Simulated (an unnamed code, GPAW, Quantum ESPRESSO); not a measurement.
# Simulated XPS, UPS and emission spectra of TiS2, part 2 of 9

What would valence photoemission of TiS2 look like, and what sets its shape?

unnamed code, Quantum ESPRESSO 7.5 and GPAW 26.7.0; DFT, PBEsol, plane-wave PAW, default files, scalar-relativistic (the session's first sound run).

So far. Step 2 (The base run): At this lattice the functional leaves a pressure of -3.0 GPa, which narrows the bands against the functional's own equilibrium. At the Fermi level the DOS is 0.27 states/eV a cell, a small value.

## 3. With a Hubbard U

This step: DFT, PBEsol+U, plane-wave PAW, default files, scalar-relativistic (unnamed code).

Semilocal functionals spread d and f electrons too much; a Hubbard U localises them.

Input file input.yaml:

```yaml
crystal:
  lattice:
    - [3.4205301088, 0.0, 0.0]
    - [-1.7102650544, 2.9622659686, 0.0]
    - [0.0, 0.0, 20.182872]
  atoms:
    - { symbol: Ti, position: [0.0, 0.0, 0.145561] }
    - { symbol: Ti, position: [0.0, 0.0, 0.854439] }
    - { symbol: Ti, position: [0.0, 0.0, 0.5] }
    - { symbol: S, position: [0.6666666667, 0.3333333333, 0.429805] }
    - { symbol: S, position: [0.6666666667, 0.3333333333, 0.075568] }
    - { symbol: S, position: [0.6666666667, 0.3333333333, 0.784249] }
    - { symbol: S, position: [0.3333333333, 0.6666666667, 0.215751] }
    - { symbol: S, position: [0.3333333333, 0.6666666667, 0.924432] }
    - { symbol: S, position: [0.3333333333, 0.6666666667, 0.570195] }
kpoints:
  mp_grid: { grid: [12, 12, 2] }
  band_path:
    path:
      - [[0.0, 0.0, 0.0], [0.5, 0.0, 0.0], [0.333333, 0.333333, 0.0], [0.0, 0.0, 0.0], [0.0, 0.0, 0.5], [0.5, 0.0, 0.5], [0.333333, 0.333333, 0.5], [0.0, 0.0, 0.5]]
      - [[0.5, 0.0, 0.5], [0.5, 0.0, 0.0]]
      - [[0.333333, 0.333333, 0.5], [0.333333, 0.333333, 0.0]]
    npoints: 10
scf:
  occupations: { method: fermi_dirac, width: 0.05 }
  n_extra_bands: 22
hamiltonian:
  xc: pbesol
  pseudopotentials: { kind: paw }
  hubbard: [{ species: Ti, l: d, u_eff: 4 }]
output:
  forces: true
  stress: true
  dos:
    projected: true
    de: 0.05
    e_range: [-28, 12]
    nscf_kmesh: { grid: [18, 18, 4] }
  fatbands: true
```

On the command line:

```sh
dft run input.yaml --threads 4 --pin off --max-ram 12288MiB --backend cpu --events-out ev --progress --plain --runs-dir out
```

Numbers of over 12 decimals in the logs are rounded to 6 here.

The log of the run:

```text
Ti: projections on atomic orbitals take those of the free atom [Ne] 3s2 3p6 3d2 4s2, of charge +0.00 (hamiltonian.pseudopotentials.projection_atoms); the dataset's partial waves leave at most 4.1e-7 of an orbital's norm unspanned inside its sphere
S: projections on atomic orbitals take those of the free atom [Ne] 3s2 3p4, of charge +0.00 (hamiltonian.pseudopotentials.projection_atoms); the dataset's partial waves leave at most 1.6e-7 of an orbital's norm unspanned inside its sphere
[...]
Crystal: 9 atoms, lattice volume = 204.503 Å³
Basis set: ecut = 420 eV, 3979 PW (Γ), exchange–correlation on 48×48×270 points (8 copies of the dense FFT grid, shifted against one another)
Bands: 58, of which v1, the nominal top of the filled ones, is band 36 counted from 1 (35 counted from 0)
Symmetry: 12 space group operations
[...]
k-points: 38 of 288
[...]
SCF iter   1: F=—  HF=-12733.560141 eV  |F-HF|=—  |Δ(HF+E_count)|=         —  Δρ=4.18e-2  dr2=8.50e0  ethr=3.10e-3  ⟨swp⟩=6.7  Hψ=9863  notcnv=0  defer=108
[...]
SCF iter  12: F=-12732.245886 eV  HF=-12732.245886 eV  |F-HF|=4.71e-9  |Δ(HF+E_count)|=   1.47e-7  Δρ=1.60e-6  dr2=1.10e-8  ethr=1.39e-10  ⟨swp⟩=16.2  Hψ=11727  notcnv=0
SCF 1 converged in 12 iterations: F = -12732.245886 eV  dr2 = 1.10e-8
[...]
NSCF: frozen V_eff on 93 k-points
[...]
SCF converged after 12 iterations
Free energy (F): -12732.245886 eV
[...]
Internal energy: -12732.245635 eV  (E = F + TS)
E sigma→0 (E₀):  -12732.245761 eV
Entropy (-TS):   -0.000251 eV (-0.028 meV/atom)
Fermi energy:    5.977725 eV
[...]
--- Forces (eV/Å), atoms counted from 1 ---
  atom   1  Ti     0.00000000     0.00000000     0.02357936
  atom   2  Ti     0.00000000    -0.00000000    -0.02357936
  atom   3  Ti     0.00000000    -0.00000000     0.00000000
  atom   4  S      0.00000000     0.00000000     0.06635506
  atom   5  S      0.00000000     0.00000000     0.02617793
  atom   6  S      0.00000000     0.00000000     0.04945917
  atom   7  S      0.00000000    -0.00000000    -0.04945917
  atom   8  S     -0.00000000    -0.00000000    -0.02617793
  atom   9  S      0.00000000    -0.00000000    -0.06635506
  max |Σ_I F_I| component: 9.25e-18 eV/Å
--- Stress (GPa, compression-positive) ---
        0.724755      -0.000000       0.000000
       -0.000000       0.724755       0.000000
        0.000000       0.000000      -0.485693
  P = ⅓ Tr σ = 0.3213 GPa (3.213 kbar)
--- Band table (eV; the first three rows and the last of 38) ---
  k-point 0: bands = [... 32 lower, 5.7138, 5.7138, 5.7185, 5.7185, 6.6547, 6.6547, 6.6567, 6.6567, ... 18 higher]
  k-point 1: bands = [... 32 lower, 5.7155, 5.7155, 5.7169, 5.7169, 6.6547, 6.6547, 6.6567, 6.6567, ... 18 higher]
  k-point 2: bands = [... 32 lower, 5.1373, 5.3711, 5.4272, 5.4340, 6.7689, 6.7769, 6.7836, 6.9371, ... 18 higher]
  k-point 37: bands = [... 32 lower, 3.2877, 3.2877, 3.3420, 3.3420, 7.4334, 7.4423, 7.4588, 7.6855, ... 18 higher]
Occupation matrices written to <dir>
```

Elapsed: 28 s, on 4 threads of Intel Xeon Platinum 8488C (Sapphire Rapids), shared host; peak memory 1.7 GiB; 1.8 min of CPU time.

This step gave:

```
free energy                                    : -12732.2459 eV
energy at zero smearing                        : -12732.2458 eV
Fermi energy                                   : 5.978 eV
pressure                                       : 0.3213 GPa
gap on the k-mesh                              : 0.5501 eV
zero of energy                                 : valence-band maximum
share of occupied states in no projected shell : 0.0107 of the occupied states in the window
gap on the path                                : 0.5501 eV
least direct gap on the path                   : 0.9362 eV
valence top on path                            : 0 eV
```

The electronic bands at the labelled points (eV, zero at the valence-band maximum; v1 is the highest filled band, c1 the lowest empty one):

```csv
point,v4,v3,v2,v1,c1,c2,c3,c4
Γ,-0.01,-0.01,0.00,0.00,0.94,0.94,0.94,0.94
halfway,-1.12,-1.10,-1.02,-0.82,0.87,0.91,0.92,1.90
M,-1.69,-1.56,-1.48,-1.45,0.56,0.60,0.65,1.90
halfway,-2.38,-2.17,-2.02,-1.89,1.18,1.24,1.30,1.90
K,-2.43,-2.43,-2.38,-2.38,1.72,1.72,1.74,1.97
halfway,-1.97,-1.18,-1.07,-0.94,1.31,1.37,1.37,1.63
Γ,-0.01,-0.01,0.00,0.00,0.94,0.94,0.94,0.94
halfway,0.00,0.00,0.00,0.00,0.94,0.94,0.94,0.94
A,0.00,0.00,0.00,0.00,0.94,0.94,0.94,0.94
halfway,-1.11,-1.10,-1.03,-0.81,0.87,0.90,0.93,1.90
L,-1.67,-1.56,-1.48,-1.45,0.55,0.61,0.64,1.90
halfway,-2.38,-2.16,-2.03,-1.88,1.17,1.25,1.29,1.90
H,-2.43,-2.43,-2.38,-2.38,1.72,1.72,1.74,1.97
halfway,-1.97,-1.19,-1.03,-0.95,1.31,1.35,1.39,1.61
A,0.00,0.00,0.00,0.00,0.94,0.94,0.94,0.94
jump to L,-1.67,-1.56,-1.48,-1.45,0.55,0.61,0.64,1.90
halfway,-1.68,-1.56,-1.48,-1.45,0.55,0.61,0.65,1.90
M,-1.69,-1.56,-1.48,-1.45,0.56,0.60,0.65,1.90
jump to H,-2.43,-2.43,-2.38,-2.38,1.72,1.72,1.74,1.97
halfway,-2.43,-2.43,-2.38,-2.38,1.72,1.72,1.74,1.97
K,-2.43,-2.43,-2.38,-2.38,1.72,1.72,1.74,1.97
```

Of the projections kept (Ti s, Ti d, S s, S p, not projected), the largest for each band there; the rest of the weight can lie on other orbitals:

```csv
point,v4,v3,v2,v1,c1,c2,c3,c4
Γ,S p 0.99,S p 0.99,S p 0.99,S p 0.99,Ti d 0.98,Ti d 0.98,Ti d 0.98,Ti d 0.98
M,S p 0.94,S p 0.97,S p 0.97,S p 0.96,Ti d 0.86,Ti d 0.85,Ti d 0.85,Ti d 0.97
K,S p 0.69,S p 0.69,S p 0.66,S p 0.66,Ti d 0.94,Ti d 0.94,Ti d 0.94,Ti d 0.84
Γ,S p 0.99,S p 0.99,S p 0.99,S p 0.99,Ti d 0.98,Ti d 0.98,Ti d 0.98,Ti d 0.98
A,S p 0.99,S p 0.99,S p 0.99,S p 0.99,Ti d 0.98,Ti d 0.98,Ti d 0.98,Ti d 0.98
L,S p 0.95,S p 0.97,S p 0.97,S p 0.96,Ti d 0.86,Ti d 0.85,Ti d 0.84,Ti d 0.97
```

This run's widths, added to any smearing of the DOS itself: Gaussian 0.35 eV, Lorentzian 0.05 eV plus 0.08 an eV of depth. Table of intensity by binding energy, zero at the valence-band maximum; values in % of the maximum within 13 eV:

```csv
binding energy (eV),21.2 eV,150 eV,1486.7 eV,5414.7 eV
-1,0.762,0.795,0.688,0.374
0,3.50,3.33,2.52,0.953
1,31.7,29.4,21.6,7.00
2,47.0,44.9,32.4,12.0
3,86.9,86.7,46.8,16.0
4,54.6,53.3,39.6,16.9
5,17.3,16.9,13.3,6.40
6,2.30,2.52,2.50,1.58
7,0.936,1.30,1.90,1.53
8,0.529,1.12,2.30,2.10
9,0.344,1.38,3.60,3.47
10,0.243,2.49,7.39,7.31
11,-,7.86,24.6,24.5
12,-,31.2,99.3,99.2
13,-,12.6,42.2,42.6
14,-,3.86,12.9,13.0
15,-,1.49,4.77,4.78
```

Spectra as before, but with a recipe of its own (widths, and in some runs the light), which changes peak heights and what is resolved: Gaussian 0.35 eV, Lorentzian 0.05 eV plus 0.08 times the binding energy, unpolarised light, analyser at 90°, Fermi edge at 300 K; some photon energies differ too.

## 4. With LDA

This step: DFT, LDA, plane-wave PAW, default files, scalar-relativistic (unnamed code).

The run is repeated with LDA on the same cell, to see how much the levels hang on the functional.

input.yaml, as its differences from that of step 3:

```diff
@@ -27,5 +27,4 @@
 hamiltonian:
-  xc: pbesol
+  xc: lda
   pseudopotentials: { kind: paw }
-  hubbard: [{ species: Ti, l: d, u_eff: 4 }]
 output:
```

The log of the run:

```text
[...]
Crystal: 9 atoms, lattice volume = 204.503 Å³
Basis set: ecut = 420 eV, 3979 PW (Γ)
Bands: 58, of which v1, the nominal top of the filled ones, is band 36 counted from 1 (35 counted from 0)
Symmetry: 12 space group operations
[...]
k-points: 38 of 288
[...]
SCF iter   1: F=—  HF=-12579.916453 eV  |F-HF|=—  |Δ(HF+E_count)|=         —  Δρ=6.13e-3  dr2=1.41e-1  ethr=1.77e-3  ⟨swp⟩=6.1  Hψ=9470  notcnv=0  defer=144
[...]
SCF iter   9: F=-12579.897112 eV  HF=-12579.897112 eV  |F-HF|=6.78e-8  |Δ(HF+E_count)|=   3.45e-8  Δρ=3.32e-6  dr2=7.20e-8  ethr=1.39e-10  ⟨swp⟩=13.2  Hψ=10969  notcnv=0
SCF 1 converged in 9 iterations: F = -12579.897112 eV  dr2 = 7.20e-8
[...]
SCF converged after 9 iterations
Free energy (F): -12579.897112 eV
[...]
Internal energy: -12579.886372 eV  (E = F + TS)
E sigma→0 (E₀):  -12579.891742 eV
Entropy (-TS):   -0.010740 eV (-1.193 meV/atom)
Fermi energy:    5.370597 eV
[...]
--- Forces (eV/Å), atoms counted from 1 ---
  atom   1  Ti     0.00000000     0.00000000     0.00509095
  atom   2  Ti     0.00000000    -0.00000000    -0.00509095
  atom   3  Ti    -0.00000000     0.00000000     0.00000000
  atom   4  S      0.00000000     0.00000000     0.49395909
  atom   5  S      0.00000000     0.00000000     0.36897381
  atom   6  S      0.00000000     0.00000000     0.46661047
  atom   7  S      0.00000000    -0.00000000    -0.46661047
  atom   8  S     -0.00000000    -0.00000000    -0.36897381
  atom   9  S     -0.00000000    -0.00000000    -0.49395909
  max |Σ_I F_I| component: 3.70e-17 eV/Å
--- Stress (GPa, compression-positive) ---
       -5.865012       0.000000      -0.000000
       -0.000000      -5.865012       0.000000
        0.000000       0.000000      -4.026783
  P = ⅓ Tr σ = -5.2523 GPa (-52.523 kbar)
--- Band table (eV; the first three rows and the last of 38) ---
  k-point 0: bands = [... 32 lower, 5.4419, 5.4419, 5.4631, 5.4631, 5.7927, 5.7927, 5.8026, 5.8026, ... 18 higher]
  k-point 1: bands = [... 32 lower, 5.4423, 5.4423, 5.4629, 5.4629, 5.7927, 5.7927, 5.8026, 5.8026, ... 18 higher]
  k-point 2: bands = [... 32 lower, 4.7953, 4.9922, 5.0239, 5.0495, 5.9693, 5.9828, 5.9875, 6.1934, ... 18 higher]
  k-point 37: bands = [... 32 lower, 3.0537, 3.0537, 3.1401, 3.1401, 6.4391, 6.4473, 6.4554, 6.8915, ... 18 higher]
```

Elapsed: 24 s, on 4 threads; peak memory 1.1 GiB.

This step gave:

```
free energy                                    : -12579.8971 eV
energy at zero smearing                        : -12579.8917 eV
smearing term TS                               : 0.01074 eV
Fermi energy                                   : 5.371 eV
pressure                                       : -5.252 GPa
zero of energy                                 : Fermi level
share of occupied states in no projected shell : 0.0095 of the occupied states in the window
DOS at the Fermi level                         : 0.3728 states/eV/cell
```

The electronic bands at the labelled points (eV, zero at the Fermi level; # counts the bands kept):

```csv
point,#21,#22,#23,#24,#25,#26,#27,#28
Γ,0.09,0.09,0.11,0.11,0.44,0.44,0.45,0.45
halfway,-1.14,-1.12,-0.94,-0.73,0.36,0.39,0.45,1.46
M,-1.55,-1.39,-1.32,-1.27,0.04,0.08,0.17,1.47
halfway,-2.20,-2.05,-1.91,-1.77,0.68,0.73,0.82,1.55
K,-2.29,-2.29,-2.21,-2.21,1.09,1.10,1.10,1.55
halfway,-1.93,-1.07,-0.99,-0.87,0.74,0.78,0.82,1.26
Γ,0.09,0.09,0.11,0.11,0.44,0.44,0.45,0.45
halfway,0.09,0.09,0.11,0.11,0.44,0.44,0.45,0.45
A,0.09,0.09,0.11,0.11,0.44,0.44,0.45,0.45
halfway,-1.14,-1.12,-0.95,-0.72,0.35,0.39,0.45,1.46
L,-1.54,-1.38,-1.32,-1.27,0.03,0.10,0.17,1.47
halfway,-2.19,-2.04,-1.93,-1.76,0.67,0.74,0.81,1.54
H,-2.30,-2.30,-2.21,-2.21,1.09,1.10,1.11,1.54
halfway,-1.93,-1.09,-0.95,-0.89,0.74,0.77,0.83,1.24
A,0.09,0.09,0.11,0.11,0.44,0.44,0.45,0.45
jump to L,-1.54,-1.38,-1.32,-1.27,0.03,0.10,0.17,1.47
halfway,-1.55,-1.38,-1.32,-1.27,0.03,0.09,0.17,1.47
M,-1.55,-1.39,-1.32,-1.27,0.04,0.08,0.17,1.47
jump to H,-2.30,-2.30,-2.21,-2.21,1.09,1.10,1.11,1.54
halfway,-2.29,-2.29,-2.21,-2.21,1.09,1.10,1.10,1.54
K,-2.29,-2.29,-2.21,-2.21,1.09,1.10,1.10,1.55
```

Of the projections kept (Ti s, Ti d, S s, S p, not projected), the largest for each band there; the rest of the weight can lie on other orbitals:

```csv
point,#21,#22,#23,#24,#25,#26,#27,#28
Γ,S p 0.99,S p 0.99,S p 0.99,S p 0.99,Ti d 0.98,Ti d 0.98,Ti d 0.98,Ti d 0.98
M,S p 0.95,S p 0.97,S p 0.97,S p 0.97,Ti d 0.79,Ti d 0.78,Ti d 0.77,Ti d 1.00
K,S p 0.70,S p 0.70,S p 0.68,S p 0.68,Ti d 0.92,Ti d 0.92,Ti d 0.92,Ti d 0.80
Γ,S p 0.99,S p 0.99,S p 0.99,S p 0.99,Ti d 0.98,Ti d 0.98,Ti d 0.98,Ti d 0.98
A,S p 0.99,S p 0.99,S p 0.99,S p 0.99,Ti d 0.98,Ti d 0.98,Ti d 0.98,Ti d 0.98
L,S p 0.95,S p 0.97,S p 0.97,S p 0.97,Ti d 0.79,Ti d 0.79,Ti d 0.77,Ti d 1.00
```

The DOS has structure finer than the step of the table below, so its rows give means over 1 eV, whole bins alone (the curve runs from -15.0 to 7.12 eV). Peaks (eV: height): total -11.8: 26.5, -2.7: 32.8, 1.5: 29.3, 1.7: 20.9; S 3p -4.0: 11.6, -2.7: 20.7, -1.5: 8.47, 3.5: 5.08; Ti 3d -2.7: 11.3, 0.6: 9.15, 1.5: 25.1, 1.7: 17.2; S 3s -11.8: 23.8; Ti 4s -13.3: 0.784, -4.4: 0.520, 1.8: 0.409, 6.9: 0.960.

* holds the states left over by the projection beside any projected weight of its own. The DOS by E, zero at the Fermi level; means over each step; values in states/eV/cell:

```csv
E (eV),total,S 3p,Ti 3d,S 3s,Ti 4s,Ti 4p*
-14,0.0122,9.6e-5,0,0.00687,0.00519,0
-13,2.00,0.0458,0.0100,1.30,0.637,0.00903
-12,9.98,0.144,0.694,8.71,0.357,0.0687
-11,0,0,0,0,0,0
-10,0,0,0,0,0,0
-9,0,0,0,0,0,0
-8,0,0,0,0,0,0
-7,0,0,0,0,0,0
-6,0,0,0,0,0,0
-5,2.41,1.64,0.443,0.0514,0.250,0.0274
-4,8.86,6.57,1.53,0.267,0.332,0.161
-3,11.1,7.29,3.37,0.153,0.106,0.162
-2,7.65,5.92,1.34,0.193,0.0631,0.134
-1,5.52,4.65,0.711,0.0573,0.0132,0.0908
0,2.31,0.701,1.50,0.0327,0.0199,0.0531
1,8.40,1.66,6.52,0.0387,0.0374,0.146
2,7.77,1.18,6.42,0.0120,0.0988,0.0628
3,7.06,2.49,3.98,0.215,0.00773,0.365
4,4.94,1.75,2.73,0.236,0.0227,0.200
5,0.00218,8.8e-5,4.4e-5,4.9e-4,7.9e-4,7.6e-4
6,1.78,0.0594,0.0360,0.0682,0.184,1.43
```

This run's widths, added to any smearing of the DOS itself: Gaussian 0.3 eV, Lorentzian 0.2 eV plus 0.05 an eV of depth. Intensity against binding energy, zero at the Fermi level; values in % of the maximum within 13 eV:

```csv
binding energy (eV),21.2 eV,40.8 eV,100 eV,1486.7 eV,8047.8 eV
-1,1.16,0.950,1.14,0.808,0.318
0,4.78,3.69,4.52,2.92,0.843
1,33.9,22.5,30.8,21.5,5.53
2,50.1,39.2,47.5,30.7,9.14
3,68.0,65.0,67.3,34.5,9.64
4,55.2,43.1,52.5,35.5,12.0
5,17.0,14.1,16.4,11.2,4.45
6,2.42,2.15,2.51,2.08,1.11
7,1.04,1.07,1.27,1.49,1.08
8,0.604,0.822,0.997,1.71,1.47
9,0.400,0.899,1.13,2.64,2.49
10,0.286,1.52,1.96,5.59,5.49
11,-,5.42,7.02,21.9,21.8
12,-,23.3,30.5,97.2,97.2
13,-,5.89,8.44,29.7,30.2
14,-,1.56,2.17,7.33,7.41
```

Spectra as before, but with a recipe of its own (widths, and in some runs the light), which changes peak heights and what is resolved: Gaussian 0.3 eV, Lorentzian 0.2 eV plus 0.05 times the binding energy, unpolarised light, analyser at 54.7°, Fermi edge at 77 K; some photon energies differ too.

Side by side:

```csv
quantity,this run,base run,difference
DOS at the Fermi level (states/eV/cell),0.3728,0.268,0.105
```

(Continued in part 3 of 9.)

[Logs are printed without paths, hosts, clocks, repeated set-up lines and the standing remarks that a program may print on its own settings, such as how far it seeks lower states.]

[Hosts, paths, dates, database ids (printed as entryN), source tags and the programs' standing remarks are cut or masked in the printed files.]

[Maps of the electrostatic potential energy from the unnamed code leave out the sawtooth potential of an applied field or a dipole correction, so their vacuum need not be flat; work functions include it.]

[Peak lists hold at most the 14 tallest peaks of each spectrum; further lines can be left out.]
